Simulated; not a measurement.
```json
{"subject": "AgI (F-43m): from the cell to its phonons", "lattice_ang": [[0.0, 3.174, 3.174], [3.174, 0.0, 3.174], [3.174, 3.174, 0.0]], "atoms": [["Ag", 0.0, 0.0, 0.0], ["I", 0.25, 0.25, 0.25]], "method": "DFT LDA, scalar-relativistic, plane waves, PAW; PAW set soft_1", "program": "unnamed code", "settings_of_one_run": "cutoff 420 eV, 12×12×12 k-mesh, 4×4×4 q-mesh, fixed occupations, PAW set soft 1", "cost": "7 runs, 9.8 min in all on 4 threads of AMD EPYC 7R13 (Zen 3), shared host (the runs of this entry)", "notes": "The database entry behind the starting cell differs from later determinations by our own check (about 0.3 % short). The program’s warnings: phonon interpolation lacks quadrupole term. The program warns that the interpolation holds no quadrupole term, so branches close to Γ can be off in this crystal. Spin-orbit coupling is left out, which can matter for the heavy elements here. The PAW files were made for PBE and serve the other functionals too. With the macroscopic field of the longitudinal modes the top of the zone-centre spectrum lies at 130 cm⁻¹, against 118 cm⁻¹ without it. These are harmonic frequencies at zero temperature: anharmonic shifts, linewidths and thermal expansion are left out.", "results": {"space_group_after_relaxation_within_0p01_a": "F-43m", "volume_per_atom": "32.0 Å³", "gap_on_the_k_mesh": "1.06 eV", "highest_optical_mode_at_the_zone_centre_no_lo_to_term": "118 cm⁻¹", "top_of_the_zone_centre_spectrum_with_the_field": "130 cm⁻¹", "lowest_optical_zone_centre_mode": "118 cm⁻¹", "mean_high_frequency_dielectric_constant": "5.93", "mean_static_dielectric_constant": "7.26", "largest_born_charge_third_of_the_trace": "1.18 e", "lowest_mode_on_the_q_mesh_acoustic_modes_at_gamma_apart": "17.2 cm⁻¹", "highest_frequency_on_the_path_or_at_a_solved_wavevector": "138 cm⁻¹", "zero_point_energy_per_atom": "16.2 meV", "heat_capacity_at_300_k": "24.5 J/(mol atoms K)", "vibrational_entropy_at_300_k": "52.3 J/(mol atoms K)", "debye_temperature_second_moment": "182 K", "imaginary_modes_on_the_4x4x4_q_mesh": "none"}}
```

[Logs are printed without paths, hosts, clocks, repeated set-up lines and the standing remarks that a program may print on its own settings, such as how far it seeks lower states.]

[Hosts, paths, dates, database ids (printed as entryN), source tags and the programs' standing remarks are cut or masked in the printed files.]
